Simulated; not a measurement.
## SrC2 after a short run at 600 K: unfolded bands

Wanted: the spectral function A(k,E) of SrC2 after a short run at 600 K along the parent's path.

Program: an electronic-structure code. Level of theory: DFT, r2SCAN, plane-wave PAW, default files, scalar-relativistic. Results are calculated unless marked as measured.

Report form: the programs' logs are mostly left out.

### 1. Set-up

Symmetry: C2/c, No. 15, monoclinic system. Conventional cell: a = 7.046 Å, b = 4.468 Å, c = 7.684 Å, α = 90.00°, β = 107.22°, γ = 90.00°. Nearest to Sr lie 10 C at 2.76 to 3.29 Å. Nearest to C lie 1 C at 1.18 Å and 5 Sr at 2.76 to 3.29 Å. How the cell was made: md; 600 K. Farther neighbours are not listed.

### 2. Dynamics at 600 K

A short run with the thermostat set to 600 K, starting from rest and too brief to equilibrate, gives one displaced snapshot.

File input.yaml:

```yaml
crystal:
  lattice:
    - [-7.0455, 0.0, 0.0]
    - [-2.2746643701, -4.4681, 7.3391832627]
    - [-2.2746643701, 4.4681, 7.3391832627]
  atoms:
    - { symbol: Sr, position: [0.0, 0.46665, 0.28335] }
    - { symbol: Sr, position: [0.0, 0.96665, 0.78335] }
    - { symbol: Sr, position: [0.5, 0.21665, 0.53335] }
    - { symbol: Sr, position: [0.5, 0.71665, 0.03335] }
    - { symbol: Sr, position: [0.0, 0.53335, 0.71665] }
    - { symbol: Sr, position: [0.0, 0.03335, 0.21665] }
    - { symbol: Sr, position: [0.5, 0.28335, 0.96665] }
    - { symbol: Sr, position: [0.5, 0.78335, 0.46665] }
    - { symbol: C, position: [0.222, 0.613, 0.948] }
    - { symbol: C, position: [0.222, 0.113, 0.448] }
    - { symbol: C, position: [0.722, 0.363, 0.198] }
    - { symbol: C, position: [0.722, 0.863, 0.698] }
    - { symbol: C, position: [0.778, 0.802, 0.137] }
    - { symbol: C, position: [0.778, 0.302, 0.637] }
    - { symbol: C, position: [0.278, 0.552, 0.387] }
    - { symbol: C, position: [0.278, 0.052, 0.887] }
    - { symbol: C, position: [0.778, 0.387, 0.052] }
    - { symbol: C, position: [0.778, 0.887, 0.552] }
    - { symbol: C, position: [0.278, 0.137, 0.302] }
    - { symbol: C, position: [0.278, 0.637, 0.802] }
    - { symbol: C, position: [0.222, 0.198, 0.863] }
    - { symbol: C, position: [0.222, 0.698, 0.363] }
    - { symbol: C, position: [0.722, 0.948, 0.113] }
    - { symbol: C, position: [0.722, 0.448, 0.613] }
kpoints:
  mp_grid: { grid: [2, 2, 2] }
scf:
  occupations: { method: fermi_dirac, width: 0.05 }
  n_extra_bands: 25
hamiltonian:
  xc: r2scan
  pseudopotentials: { kind: paw }
output:
  forces: true
md:
  timestep: 1.0
  n_steps: 60
  ensemble: nvt_langevin
  temperature: 600
  seed: 20
```

Command:

```bash
$ dft run input.yaml --threads 4 --pin off --max-ram 10240MiB --backend cpu --events-out ev --progress --plain --runs-dir out
```

Elapsed: 7.6 min, on 4 threads of INTEL XEON PLATINUM 8581C at 2.10GHz (Emerald Rapids), shared host; peak memory 2.7 GiB; 29 min of CPU time.

Rows from the run:

| time (fs) | T (K) | potential (meV/atom) |
| --- | --- | --- |
| 0.0 | 0 | 0.0 |
| 4.0 | 581 | -78.4 |
| 8.0 | 103 | -13.6 |
| 12.0 | 446 | -58.1 |
| 16.0 | 343 | -38.8 |
| 20.0 | 523 | -54.7 |
| 24.0 | 417 | -42.4 |
| 28.0 | 354 | -27.4 |
| 32.0 | 667 | -68.3 |
| 36.0 | 398 | -30.3 |
| 40.0 | 700 | -65.2 |
| 44.0 | 309 | -14.8 |
| 48.0 | 635 | -57.5 |
| 52.0 | 328 | -21.2 |
| 56.0 | 616 | -48.9 |
| 60.0 | 382 | -13.0 |

Mean square displacement at the end: Sr 0.011 Å², C 0.074 Å².

Positions (Å) and forces (eV/Å) at 60.0 fs:

```xyz
24
Lattice="-7.045 0.000 0.000 -2.275 -4.468 7.339 -2.275 4.468 7.339" Properties=species:S:1:pos:R:3:forces:R:3 pbc="T T T"
Sr   -1.797   -0.836    5.544    0.402    0.074   -0.143
Sr   -3.948   -0.903   12.886   -0.175   -0.082   -0.379
Sr   -5.252    1.348    5.537    0.110    0.243    0.042
Sr   -5.156   -3.104    5.452   -0.299   -0.021   -0.123
Sr   -2.823    0.924    9.270   -0.386   -0.585   -0.344
Sr   -0.546    0.739    1.732   -0.049   -0.342    0.471
Sr   -6.427    3.084    9.207    0.508    0.089   -0.406
Sr   -6.431   -1.468    9.116    0.248    0.026    0.310
C    -5.102    1.754   11.143   -0.369   -3.276    0.016
C    -2.830    1.483    4.231   -0.338   -2.878   -3.397
C    -6.356   -0.688    4.044   -0.088   -3.003   -2.074
C    -8.581   -0.621   11.239   -1.028   -3.559   -1.455
C    -7.579   -2.873    6.873    0.157   -2.815    1.521
C    -7.499    1.738    7.023   -0.143   -4.249    1.604
C    -4.050   -0.565    7.222    0.332   -3.797    1.066
C    -4.189    3.809    6.869    0.908   -3.079    3.087
C    -6.405   -1.714    3.237    0.147    3.612    2.618
C    -8.899   -1.761   10.671    1.252    3.619    1.502
C    -2.943    0.646    3.220    0.155    3.036    3.166
C    -5.295    0.490   10.934    0.499    3.025   -0.150
C    -3.948    2.932    7.818   -0.766    2.756   -3.136
C    -3.868   -1.778    7.688   -0.812    4.117   -1.566
C    -7.479   -3.991    7.524   -0.232    3.327   -1.001
C    -7.484    0.547    7.572   -0.033    3.761   -1.228
```

From the last frames. The pair distribution g(r) by r; read off at these points:

| r (Å) | C–C | C–Sr | Sr–Sr |
| --- | --- | --- | --- |
| 0.03 | 0 | 0 | 0 |
| 0.15 | 0 | 0 | 0 |
| 0.26 | 0 | 0 | 0 |
| 0.38 | 0 | 0 | 0 |
| 0.56 | 0 | 0 | 0 |
| 0.68 | 0 | 0 | 0 |
| 0.79 | 0 | 0 | 0 |
| 0.91 | 0 | 0 | 0 |
| 1.03 | 0 | 0 | 0 |
| 1.15 | 0 | 0 | 0 |
| 1.21 | 11.7 | 0 | 0 |
| 1.27 | 8.37 | 0 | 0 |
| 1.38 | 0 | 0 | 0 |
| 1.56 | 0 | 0 | 0 |
| 1.68 | 0 | 0 | 0 |
| 1.80 | 0 | 0 | 0 |
| 1.91 | 0 | 0 | 0 |
| 2.03 | 0 | 0 | 0 |
| 2.15 | 0 | 0 | 0 |
| 2.27 | 0 | 0 | 0 |
| 2.44 | 0 | 0 | 0 |
| 2.56 | 0 | 0.651 | 0 |
| 2.68 | 0 | 1.95 | 0 |
| 2.80 | 0 | 4.52 | 0 |
| 2.91 | 0 | 5.17 | 0 |
| 3.03 | 0 | 2.45 | 0 |
| 3.15 | 0 | 5.04 | 0 |
| 3.33 | 0.110 | 1.71 | 0 |
| 3.44 | 0.565 | 0.822 | 0 |
| 3.56 | 1.59 | 0 | 0 |
| 3.68 | 1.62 | 0.0450 | 0 |
| 3.80 | 2.33 | 0.0845 | 0 |
| 3.92 | 2.39 | 1.35 | 0 |
| 3.97 | 3.17 | 1.51 | 0 |
| 4.03 | 2.14 | 0.637 | 3.15 |
| 4.15 | 2.69 | 0 | 2.26 |
| 4.21 | 3.37 | 0 | 9.08 |
| 4.33 | 1.27 | 0 | 5.08 |
| 4.45 | 1.02 | 0 | 1.48 |
| 4.56 | 1.26 | 0 | 2.11 |
| 4.68 | 1.00 | 0.584 | 5.34 |

Numbers from this step:

* free energy: -32469.2727 eV
* Fermi energy: 5.504 eV
* gap by band count: 2.537 eV
* symmetry operations: 1

### 3. Unfolding onto the small cell

The supercell folds the bands of 4 small cells together. Projecting each state on the small cell's wave vectors undoes that and gives the initial-state part of what angle-resolved photoemission maps, without matrix elements.

File input.yaml:

```yaml
crystal:
  lattice:
    - [-7.0455, 0.0, 0.0]
    - [-2.2746643701, -4.4681, 7.3391832627]
    - [-2.2746643701, 4.4681, 7.3391832627]
  atoms:
    - { symbol: Sr, position: [0.0111073482, 0.4712746488, 0.2841433619] }
    - { symbol: Sr, position: [-0.0065210807, 0.9789432193, 0.7767700148] }
    - { symbol: Sr, position: [0.5019353196, 0.2263716408, 0.5280092049] }
    - { symbol: Sr, position: [0.4919997502, 0.7188164099, 0.0240769302] }
    - { symbol: Sr, position: [-0.0070908835, 0.5281159063, 0.7349677669] }
    - { symbol: Sr, position: [0.0013116966, 0.0352808355, 0.2006950375] }
    - { symbol: Sr, position: [0.5071477756, 0.2821470628, 0.9724159825] }
    - { symbol: Sr, position: [0.5117152646, 0.7853224256, 0.4567270233] }
    - { symbol: C, position: [0.2339431875, 0.5628077933, 0.9554761084] }
    - { symbol: C, position: [0.215505453, 0.1223279925, 0.4542218086] }
    - { symbol: C, position: [0.7242353256, 0.3524805923, 0.1984817842] }
    - { symbol: C, position: [0.7235320019, 0.835194437, 0.6961896115] }
    - { symbol: C, position: [0.7733885063, 0.7897347013, 0.146704934] }
    - { symbol: C, position: [0.7554392808, 0.28396444, 0.6729816276] }
    - { symbol: C, position: [0.2571459016, 0.5552253615, 0.4287815348] }
    - { symbol: C, position: [0.2924390783, 0.0417060626, 0.8942691195] }
    - { symbol: C, position: [0.7666356839, 0.4123063165, 0.0287798444] }
    - { symbol: C, position: [0.7936958209, 0.9240136687, 0.5299039923] }
    - { symbol: C, position: [0.2760810036, 0.1470669093, 0.2916572157] }
    - { symbol: C, position: [0.2705920195, 0.6900947405, 0.7996533209] }
    - { symbol: C, position: [0.2164579043, 0.2045353242, 0.860701804] }
    - { symbol: C, position: [0.2107892541, 0.7227706972, 0.3247542002] }
    - { symbol: C, position: [0.7305788515, 0.9591355159, 0.0659901075] }
    - { symbol: C, position: [0.7290988824, 0.4546316537, 0.5770977109] }
kpoints:
  mp_grid: { grid: [4, 4, 4] }
scf:
  occupations: { method: fermi_dirac, width: 0.05 }
  n_extra_bands: 25
hamiltonian:
  xc: r2scan
  pseudopotentials: { kind: paw }
output:
  forces: true
  stress: true
  dos:
    projected:
      site_lists:
        Sr: [0, 1, 2, 3, 4, 5, 6, 7]
        C: [8, 9, 10, 11, 12, 13, 14, 15, 16, 17, 18, 19, 20, 21, 22, 23]
    de: 0.05
    e_range: [-30, 12]
    method: { smearing: { sigma: 0.1, scheme: gaussian } }
  eigenstates:
    kpoints:
      - [0.0, 0.0, 0.0]
      - [0.0, -0.0720408, 0.0720408]
      - [0.0, -0.1440816, 0.1440816]
      - [0.0, -0.2161224, 0.2161224]
      - [0.0, -0.2881632, 0.2881632]
      - [0.0, -0.360204, 0.360204]
      # [... 32 more points ...]
      - [0.0, 0.334856, -0.334856]
      - [0.0, 0.417428, -0.417428]
    e_range: [-9.0, 4.0]
    unfold: { supercell_matrix: [[-1, -1, 0], [1, -1, 1], [-1, 1, 1]] }
  write_density: true
  write_potential: true
  elf: true
  volumetric_format: npy
```

Run time: 2.1 min. Hardware: 4 threads; peak memory 3.6 GiB.

This step gave:

```
free energy                                    : -32469.2725 eV
Fermi energy                                   : 5.550 eV
pressure                                       : -3.537 GPa
gap on the k-mesh                              : 2.537 eV
zero of energy                                 : valence-band maximum
share of occupied states in no projected shell : 0.0113 of the occupied states in the window
```

A(k,E), total over k along the path and E. Zero: valence-band maximum.

Ten even steps from '_' (0.01 eV⁻¹) to '@' (5.33 eV⁻¹), each cell a mean:
```
==--::--::++::..______..--==++==++++::______..====..__..====
----++====--::__________..==--::::::::::..__--::::==::::==##
----....____..::________....::----::::::====..____..----::__
________________..____....__________________________________
__________________..::..____________________________________
____________________________________________________________
____________________________________________________________
____________________________________________________________
________..__________________________________________________
++**##**====++++++==----==++++++++++==--====++++++++++******
%%%%**##++--------**%%##****##%%####******++::....--********
==....::++%%******++====++==========++++====##@@@@@@++++==::
..::::::....::::::::::------::....::::--++++--..________..==
____________________________________________________________
::::::..________..::::------::::::::::::::..____________..::
::::------::--++==------::::::::::--::----==++++++====++==--
______::::::..____________________________________....______
____________________________________________________________
____________________________________________________________
____________________________________________________________
____________________________________________________________
____________________________________________________________
```
Columns: k along the path (Å⁻¹) from 0 to 4.65 (not evenly spaced); rows upwards: E (eV) from -7.35 to 5.05.

Peaks of A(k,E) at the labelled points: for each region the eleven nearest the zero at most, each over 6 % of that point's highest, and the highest may be left out; weight and spread sum the levels within three half widths or 0.3 eV, so near peaks share levels. Peaks of the spectral function, the first 40 of 88 rows:

| point | weight on | E (eV) | A (1/eV) | weight near the peak | rms spread of levels (eV) |
| --- | --- | --- | --- | --- | --- |
| Γ | total | -3.55 | 1.768 | 0.505 | 0.073 |
| Γ | total | -3.19 | 5.529 | 0.881 | 0.026 |
| Γ | total | -1.69 | 5.961 | 1.323 | 0.082 |
| Γ | total | -1.53 | 2.978 | 1.525 | 0.143 |
| Γ | total | -1.17 | 2.551 | 1.893 | 0.122 |
| Γ | total | -0.99 | 7.686 | 1.89 | 0.103 |
| Γ | total | -0.65 | 6.608 | 1.843 | 0.094 |
| Γ | total | -0.57 | 6.537 | 2.442 | 0.144 |
| Γ | total | -0.33 | 5.352 | 1.979 | 0.148 |
| Γ | total | -0.23 | 3.165 | 1.182 | 0.074 |
| Γ | total | 3.61 | 5.072 | 1.333 | 0.108 |
| C | total | -3.93 | 5.066 | 1.143 | 0.112 |
| C | total | -3.71 | 2.302 | 1.864 | 0.199 |
| C | total | -3.59 | 2.513 | 1.209 | 0.113 |
| C | total | -3.47 | 3.805 | 1.209 | 0.113 |
| C | total | -1.95 | 5.713 | 1.039 | 0.081 |
| C | total | -1.37 | 6.746 | 2.684 | 0.147 |
| C | total | -1.31 | 6.744 | 2.717 | 0.149 |
| C | total | -1.07 | 5.026 | 1.834 | 0.128 |
| C | total | -0.31 | 4.892 | 1.968 | 0.119 |
| C | total | -0.09 | 4.323 | 1.756 | 0.097 |
| C | total | 3.61 | 5.349 | 0.866 | 0.033 |
| C_2 | total | -3.93 | 5.066 | 1.143 | 0.112 |
| C_2 | total | -3.71 | 2.302 | 1.864 | 0.199 |
| C_2 | total | -3.59 | 2.513 | 1.209 | 0.113 |
| C_2 | total | -3.47 | 3.805 | 1.209 | 0.113 |
| C_2 | total | -1.95 | 5.713 | 1.039 | 0.081 |
| C_2 | total | -1.37 | 6.746 | 2.684 | 0.147 |
| C_2 | total | -1.31 | 6.744 | 2.717 | 0.149 |
| C_2 | total | -1.07 | 5.026 | 1.834 | 0.128 |
| C_2 | total | -0.31 | 4.892 | 1.968 | 0.119 |
| C_2 | total | -0.09 | 4.323 | 1.756 | 0.097 |
| C_2 | total | 3.61 | 5.349 | 0.866 | 0.033 |
| Y_2 | total | -2.17 | 5.995 | 0.927 | 0 |
| Y_2 | total | -1.57 | 4.915 | 1.197 | 0.104 |
| Y_2 | total | -1.31 | 2.222 | 1.407 | 0.155 |
| Y_2 | total | -1.15 | 2.246 | 2.178 | 0.161 |
| Y_2 | total | -0.97 | 6.893 | 2.649 | 0.104 |
| Y_2 | total | -0.87 | 7.921 | 2.673 | 0.103 |
| Y_2 | total | -0.83 | 7.754 | 3.447 | 0.17 |

Edge weights, by row:

| state (among the solved points) | E (eV) | k1 | k2 | k3 | weight |
| --- | --- | --- | --- | --- | --- |
| valence top | 0 | 0 | 0.5 | 0.5 | 0.599 |
| valence top | 0 | 0.5 | 0 | 0.5 | 0.271 |
| valence top | 0 | 0.75 | 0.75 | 0 | 0.065 |
| valence top | 0 | 0.25 | 0.25 | 0 | 0.065 |
| conduction bottom | 2.537 | 0.5 | 0.5 | 0 | 0.836 |
| conduction bottom | 2.537 | 0.75 | 0.25 | 0.5 | 0.059 |
| conduction bottom | 2.537 | 0.25 | 0.75 | 0.5 | 0.059 |
| conduction bottom | 2.537 | 0 | 0 | 0 | 0.046 |

The DOS has structure finer than the step of the table below, so its rows give means over 1 eV, whole bins alone (the curve runs from -17.8 to 6.93 eV). Peaks (eV: height): total -15.4: 92.4, -12.3: 38.3, -1.1: 34.7, -0.2: 29.1; C 2p -3.5: 9.56, -1.1: 32.9, -0.2: 21.4, 5.5: 9.03; C 2s -12.3: 26.4, -3.5: 11.4, -0.2: 4.97; Sr 5s -12.4: 1.14, -4.0: 1.13, -1.9: 1.96, -0.4: 1.05; Sr 5p -12.3: 2.23, -3.7: 0.377, -1.2: 0.416.

* holds the states left over by the projection beside any projected weight of its own. DOS against E, zero at the valence-band maximum; means over each step; values in states/eV/cell:

| E (eV) | total | C 2p | C 2s | Sr 5s | Sr 5p | Sr 4d* | Sr 4p |
| --- | --- | --- | --- | --- | --- | --- | --- |
| -17 | 0 | 0 | 0 | 0 | 0 | 0 | 0 |
| -16 | 21.3 | 0.378 | 0.603 | 0.125 | 0 | 0 | 20.2 |
| -15 | 26.7 | 0.464 | 0.245 | 0.0594 | 0 | 0 | 25.9 |
| -14 | 0 | 0 | 0 | 0 | 0 | 0 | 0 |
| -13 | 0.924 | 0.193 | 0.614 | 0.0726 | 0.0393 | 0 | 0 |
| -12 | 15.1 | 3.28 | 10.4 | 0.424 | 0.878 | 0.00822 | 0 |
| -11 | 0 | 0 | 0 | 0 | 0 | 0 | 0 |
| -10 | 0 | 0 | 0 | 0 | 0 | 0 | 0 |
| -9 | 0 | 0 | 0 | 0 | 0 | 0 | 0 |
| -8 | 0 | 0 | 0 | 0 | 0 | 0 | 0 |
| -7 | 0 | 0 | 0 | 0 | 0 | 0 | 0 |
| -6 | 0 | 0 | 0 | 0 | 0 | 0 | 0 |
| -5 | 0 | 3.7e-5 | 3.7e-5 | 9.6e-6 | 0 | 0 | 0 |
| -4 | 11.4 | 4.93 | 5.50 | 0.685 | 0.186 | 0.146 | 0 |
| -3 | 4.55 | 1.94 | 2.37 | 0.111 | 0.0567 | 0.0740 | 0 |
| -2 | 9.61 | 8.17 | 0.275 | 0.945 | 0.112 | 0.108 | 0 |
| -1 | 25.3 | 23.2 | 0.769 | 0.421 | 0.315 | 0.536 | 0 |
| 0 | 13.1 | 9.88 | 2.04 | 0.481 | 0.135 | 0.572 | 0 |
| 1 | 0 | 0 | 0 | 0 | 0 | 0 | 0 |
| 2 | 0.0132 | 0.00833 | 4.5e-5 | 3.0e-4 | 1.3e-5 | 0.00452 | 0 |
| 3 | 2.96 | 1.81 | 0.0169 | 0.0362 | 0.00326 | 1.09 | 0 |
| 4 | 9.13 | 5.84 | 0.0722 | 0.113 | 0.0117 | 3.10 | 0 |
| 5 | 12.3 | 8.27 | 0.117 | 0.299 | 0.0243 | 3.55 | 0 |
| 6 | 9.54 | 5.68 | 0.126 | 0.397 | 0.0205 | 3.32 | 0 |

Simulated valence spectra by photon energy, shown to 13 eV, since a deeper line would dwarf them at some energies; the 100 % can be that line's tail at the edge; this run's widths, added to any smearing of the DOS itself: Gaussian 0.15 eV, Lorentzian 0.05 eV plus 0.08 an eV of depth. Intensity against binding energy, zero at the valence-band maximum; values in % of the maximum within 13 eV:

| binding energy (eV) | 21.2 eV | 150 eV | 1486.7 eV | 5950 eV | 9251.7 eV |
| --- | --- | --- | --- | --- | --- |
| -1.0 | 0.921 | 1.46 | 2.36 | 2.50 | 2.52 |
| -0.5 | 1.95 | 2.73 | 3.07 | 3.00 | 3.03 |
| 0.0 | 39.5 | 53.9 | 31.2 | 20.1 | 19.8 |
| 0.5 | 70.8 | 83.8 | 40.3 | 26.4 | 26.7 |
| 1.0 | 96.9 | 86.2 | 22.0 | 12.0 | 11.8 |
| 1.5 | 64.7 | 60.5 | 20.1 | 16.6 | 18.6 |
| 2.0 | 29.7 | 29.5 | 14.7 | 17.2 | 20.7 |
| 2.5 | 4.78 | 8.02 | 7.38 | 6.77 | 6.99 |
| 3.0 | 6.74 | 19.3 | 17.1 | 12.4 | 12.0 |
| 3.5 | 28.0 | 87.4 | 69.8 | 45.5 | 43.5 |
| 4.0 | 18.9 | 57.8 | 48.1 | 34.3 | 34.0 |
| 4.5 | 3.93 | 12.2 | 12.9 | 10.8 | 10.8 |
| 5.0 | 1.33 | 4.53 | 7.31 | 7.18 | 7.19 |
| 5.5 | 0.721 | 2.87 | 6.44 | 6.82 | 6.85 |
| 6.0 | 0.466 | 2.30 | 6.47 | 7.12 | 7.15 |
| 6.5 | 0.332 | 2.10 | 6.87 | 7.71 | 7.74 |
| 7.0 | 0.251 | 2.09 | 7.52 | 8.51 | 8.55 |
| 7.5 | 0.197 | 2.22 | 8.39 | 9.54 | 9.58 |
| 8.0 | 0.160 | 2.46 | 9.51 | 10.8 | 10.9 |
| 8.5 | 0.133 | 2.84 | 10.9 | 12.4 | 12.5 |
| 9.0 | 0.112 | 3.43 | 12.8 | 14.5 | 14.5 |
| 9.5 | 0.0958 | 4.32 | 15.3 | 17.1 | 17.2 |
| 10.0 | 0.0831 | 5.78 | 18.7 | 20.7 | 20.8 |
| 10.5 | 0.0728 | 8.40 | 23.8 | 25.8 | 25.8 |
| 11.0 | 0.0643 | 14.0 | 32.5 | 33.7 | 33.5 |
| 11.5 | - | 28.5 | 50.3 | 48.2 | 47.6 |
| 12.0 | - | 61.4 | 86.1 | 75.6 | 73.9 |
| 12.5 | - | 61.0 | 97.7 | 90.8 | 89.5 |

Maxima picked by a test of local sharpness, so broad peaks and shoulders can be missing; peaks within 0.45 eV of a curve's cut are left out. Valence peaks, by row:

| photon energy (eV) | binding energy (eV) | height (% of the maximum within 13 eV) | main shell | its share (%) |
| --- | --- | --- | --- | --- |
| 21.2 | 3.597 | 29.21 | C 2p | 79.99 |
| 21.2 | 1.047 | 100 | C 2p | 97.49 |
| 21.2 | 0.3971 | 75.12 | C 2p | 92.58 |
| 21.2 | 0.1971 | 74.9 | C 2p | 90.75 |
| 150 | 15.45 | 134.7 | Sr 4p | 95.19 |
| 150 | 12.25 | 70.47 | C 2s | 83.45 |
| 150 | 3.597 | 90.62 | C 2s | 76.67 |
| 150 | 1.047 | 88.67 | C 2p | 91.01 |
| 150 | 0.1971 | 100 | C 2p | 56.26 |
| 1487 | 15.45 | 1035 | Sr 4p | 99.5 |
| 1487 | 12.35 | 100 | C 2s | 51.01 |
| 1487 | 3.597 | 72.51 | C 2s | 85.85 |
| 1487 | 1.097 | 22.37 | C 2p | 40.79 |
| 1487 | 0.1971 | 55.48 | C 2s | 61.86 |
| 5950 | 15.45 | 1247 | Sr 4p | 99.71 |
| 5950 | 3.597 | 47.8 | C 2s | 75.59 |
| 5950 | 1.797 | 20.5 | Sr 5s | 65.21 |
| 5950 | 0.1971 | 35.38 | C 2s | 56.29 |
| 9252 | 15.45 | 1258 | Sr 4p | 99.71 |
| 9252 | 3.597 | 45.93 | C 2s | 70.37 |
| 9252 | 1.847 | 24.63 | Sr 5s | 74.55 |
| 9252 | 0.1971 | 35.13 | C 2s | 50.72 |

[end of part 1 of 2]

[Logs are printed without paths, hosts, clocks, repeated set-up lines and the standing remarks that a program may print on its own settings, such as how far it seeks lower states.]

[Hosts, paths, dates, database ids (printed as entryN), source tags and the programs' standing remarks are cut or masked in the printed files.]

[Maps of the electrostatic potential energy from the program leave out the sawtooth potential of an applied field or a dipole correction, so their vacuum need not be flat; work functions include it.]
